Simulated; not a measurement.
# Collinear magnetic orders of GdCu2Si2

Aim: find out whether GdCu2Si2 carries moments, and which collinear order costs least.

Method: PBEsol with U = 6 eV on Gd f; plane-wave spin-polarised DFT, collinear, default PAW files, self-consistent single point.

Most raw output is cut from this account.

**1. Starting point**

The structure is tetragonal, space group I4/mmm (No. 139). Conventional cell: a = 3.922 Å, b = 3.922 Å, c = 9.993 Å, α = 90.00°, β = 90.00°, γ = 90.00°. Nearest to Gd lie 10 Si at 3.07 to 3.68 Å and 8 Cu at 3.18 Å. Nearest to Si lie 4 Cu at 2.29 Å and 5 Si at 2.64 to 3.64 Å and 5 Gd at 3.07 to 3.68 Å. Nearest to Cu lie 4 Si at 2.29 Å and 4 Cu at 2.77 Å and 4 Gd at 3.18 Å. Farther neighbours are not listed.

**2. Start 1: ferro +**

The first start has every moment pointing the same way.

input.yaml

```yaml
crystal:
  lattice:
    - [-1.961, 1.961, 4.9965]
    - [1.961, -1.961, 4.9965]
    - [1.961, 1.961, -4.9965]
  atoms:
    - { symbol: Gd, position: [0.0, 0.0, 0.0], spin: 7.0 }
    - { symbol: Si, position: [0.368, 0.368, 0.0] }
    - { symbol: Si, position: [0.632, 0.632, 0.0] }
    - { symbol: Cu, position: [0.75, 0.25, 0.5] }
    - { symbol: Cu, position: [0.25, 0.75, 0.5] }
magnetization:
  spin_polarized: true
kpoints:
  mp_grid: { grid: [14, 14, 14] }
hamiltonian:
  xc: pbesol
  hubbard:
    sites: [{ species: Gd, l: f, u_eff: 6.0 }]
    projectors: ortho-atomic
scf:
  occupations: { method: fermi_dirac, width: 0.1 }
  lower_state_search: "off"
checkpoint:
  write: ground.run
  compress: false
  write_wavefunctions: false
  write_every: 100000
```

Started as:

```console
$ dft run input.yaml --threads 4 --pin off --max-ram 8192MiB --backend cpu --events-out ev --progress --plain --runs-dir out
```

Run time: 46 s. Hardware: 4 threads of Arm Neoverse V2, shared host; peak memory 1.4 GiB.

Site moment by atom:

```csv
atom,site moment (μB)
Gd1,7.07
Si2,-0.02
Si3,-0.02
Cu4,-0.01
Cu5,-0.01
```

The run ends ferromagnetic, with moments up to 7.07 μB.

**3. Order 2, typed as antiferro q=(0,0,1/2) +−**

Wavevectors q are in fractions of the reciprocal vectors of the first cell as typed.

Opposed moments come next; the k mesh has the same density, so that energies compare.

The cell is doubled to 10 atoms to hold this order.

input.yaml, the sections that differ from step 2:

```yaml
crystal:
  lattice:
    - [-1.961, 1.961, 4.9965]
    - [1.961, -1.961, 4.9965]
    - [3.922, 3.922, -9.993]
  atoms:
    - { symbol: Gd, position: [0.0, 0.0, 0.0], spin: 7.0 }
    - { symbol: Gd, position: [0.0, 0.0, 0.5], spin: -7.0 }
    - { symbol: Si, position: [0.368, 0.368, 0.0] }
    - { symbol: Si, position: [0.368, 0.368, 0.5] }
    - { symbol: Si, position: [0.632, 0.632, 0.0] }
    - { symbol: Si, position: [0.632, 0.632, 0.5] }
    - { symbol: Cu, position: [0.75, 0.25, 0.25] }
    - { symbol: Cu, position: [0.75, 0.25, 0.75] }
    - { symbol: Cu, position: [0.25, 0.75, 0.25] }
    - { symbol: Cu, position: [0.25, 0.75, 0.75] }
kpoints:
  mp_grid: { grid: [14, 14, 7] }
# magnetization, hamiltonian, scf, checkpoint: as in step 2
```

Elapsed: 85 s, on 4 threads; peak memory 4.1 GiB; 5.6 min of CPU time.

Site moment by atom:

```csv
atom,site moment (μB)
Gd1,7.08
Gd2,-7.08
Si3,0.00
Si4,0.00
Si5,0.00
Si6,0.00
Cu7,0.00
Cu8,0.00
Cu9,0.00
Cu10,0.00
```

The run ends antiferromagnetic, with moments up to 7.08 μB, 0.164 meV an atom below the first run in free energy.

**4. Run 3 (antiferro q=(1/2,1/2,1/2) +−)**

The density is converged from the given moments; the state reached depends on that start.

This order needs a doubled cell of 10 atoms.

This run holds the same structure in another cell (a 5.715 → 11.429 Å, b 5.715 → 9.993 Å, c 11.429 → 3.922 Å, α 139.9 → 90.0°, β 139.9 → 69.9°, γ 58.1 → 29.0°).

input.yaml, the sections that differ from step 3:

```yaml
crystal:
  lattice:
    - [-3.922, 3.922, 9.993]
    - [0.0, 0.0, 9.993]
    - [0.0, 3.922, 0.0]
  atoms:
    - { symbol: Gd, position: [0.0, 0.0, 0.0], spin: 7.0 }
    - { symbol: Gd, position: [0.5, 0.0, 0.0], spin: -7.0 }
    - { symbol: Si, position: [0.0, 0.368, 0.0] }
    - { symbol: Si, position: [0.5, 0.368, 0.0] }
    - { symbol: Si, position: [0.0, 0.632, 0.0] }
    - { symbol: Si, position: [0.5, 0.632, 0.0] }
    - { symbol: Cu, position: [0.0, 0.25, 0.5] }
    - { symbol: Cu, position: [0.5, 0.25, 0.5] }
    - { symbol: Cu, position: [0.5, 0.75, 0.5] }
    - { symbol: Cu, position: [0.0, 0.75, 0.5] }
kpoints:
  mp_grid: { grid: [7, 14, 14] }
# magnetization, hamiltonian, scf, checkpoint: as in step 3
```

It took 56 s on 4 threads; peak memory 2.9 GiB.

Site moment by atom:

```csv
atom,site moment (μB)
Gd1,7.08
Gd2,-7.08
Si3,0.01
Si4,-0.01
Si5,0.01
Si6,-0.01
Cu7,0.00
Cu8,0.00
Cu9,0.00
Cu10,0.00
```

The run ends antiferromagnetic, with moments up to 7.08 μB.

**5. Start 4: antiferro q=(0,1/2,0) +−**

A self-consistent run from these starting moments shows which magnetic state they lead to.

This order needs a doubled cell of 10 atoms.

This run holds the same structure in another cell (a 11.429 → 5.715 Å, b 9.993 → 11.429 Å, c 3.922 → 5.715 Å, α 90.0 → 139.9°, β 69.9 → 139.9°, γ 29.0 → 58.1°).

input.yaml, the sections that differ from step 4:

```yaml
crystal:
  lattice:
    - [-1.961, 1.961, 4.9965]
    - [3.922, -3.922, 9.993]
    - [1.961, 1.961, -4.9965]
  atoms:
    - { symbol: Gd, position: [0.0, 0.0, 0.0], spin: 7.0 }
    - { symbol: Gd, position: [0.0, 0.5, 0.0], spin: -7.0 }
    - { symbol: Si, position: [0.368, 0.184, 0.0] }
    - { symbol: Si, position: [0.368, 0.684, 0.0] }
    - { symbol: Si, position: [0.632, 0.316, 0.0] }
    - { symbol: Si, position: [0.632, 0.816, 0.0] }
    - { symbol: Cu, position: [0.75, 0.125, 0.5] }
    - { symbol: Cu, position: [0.75, 0.625, 0.5] }
    - { symbol: Cu, position: [0.25, 0.375, 0.5] }
    - { symbol: Cu, position: [0.25, 0.875, 0.5] }
kpoints:
  mp_grid: { grid: [14, 7, 14] }
# magnetization, hamiltonian, scf, checkpoint: as in step 4
```

The job ended after 2.6 min (4 threads; peak memory 6.3 GiB; 11 min of CPU time).

The run ends antiferromagnetic, with moments up to 7.08 μB, 0.300 meV an atom below the first run in free energy.

**6. Ranking**

Lowest of the starts tried; no proof of the ground state. Ranking, by row:

```csv
typed order,final state,order kept,energy over the lowest (meV an atom),energy (meV a magnetic atom),largest moment (μB),net moment (μB a cell),atoms
"antiferro q=(0,1/2,0) +-",antiferromagnetic,yes,0,0,7.08,0,10
"antiferro q=(0,0,1/2) +-",antiferromagnetic,yes,0.137,0.683,7.078,0,10
ferro +,ferromagnetic,yes,0.3,1.502,7.073,7.097,5
"antiferro q=(1/2,1/2,1/2) +-",antiferromagnetic,yes,0.316,1.581,7.075,0,10
```

**7. What came out**

* lowest state found: antiferromagnetic (typed antiferro q=(0,1/2,0) +−)
* largest site moment in that state: 7.08 μB
* net moment a cell in that state: 0 μB
* next state: antiferromagnetic, 0.683 meV a magnetic atom higher

What this shows: Of the runs that finished, the antiferromagnetic state from the start «antiferro q=(0,1/2,0) +−» lies lowest, with moments up to 7.08 μB, 0.68 meV a magnetic atom below the next, another antiferromagnetic state. The two lowest states lie so close that the mesh, the functional or spin–orbit coupling could swap them. The moments on Gd change by no more than 1 % between the orders, so they keep their size. These are free energies at a smearing of 0.1 eV; extrapolated to zero width the step to the next state is 0.822 meV a magnetic atom.

Caveats: Only free energies at a smearing of 0.1 eV are compared; with states at the Fermi level the differences shift at zero width. Only 4 distinct end states were reached, which is no proof of the ground state: further patterns and wavevectors are not in the ranking. The cell is a database entry; whether it is the phase that this substance takes at low temperature was not checked, so the results belong to this structure alone. The program's own search for lower states was off in the run that this rests on. The 4f shell is half filled, so it carries no orbital moment to first order.

[Logs and program files are shortened in this print: banners, set-up blocks, solver, clock and traceback lines can be left out without a mark of their own.]

[Logs are printed without paths, hosts, clocks, repeated set-up lines and the standing remarks that a program may print on its own settings, such as how far it seeks lower states.]

[Hosts, paths, dates, database ids (printed as entryN), source tags and the programs' standing remarks are cut or masked in the printed files.]

[Where a cell is said to come from a database of computed structures, the database is the Materials Project.]
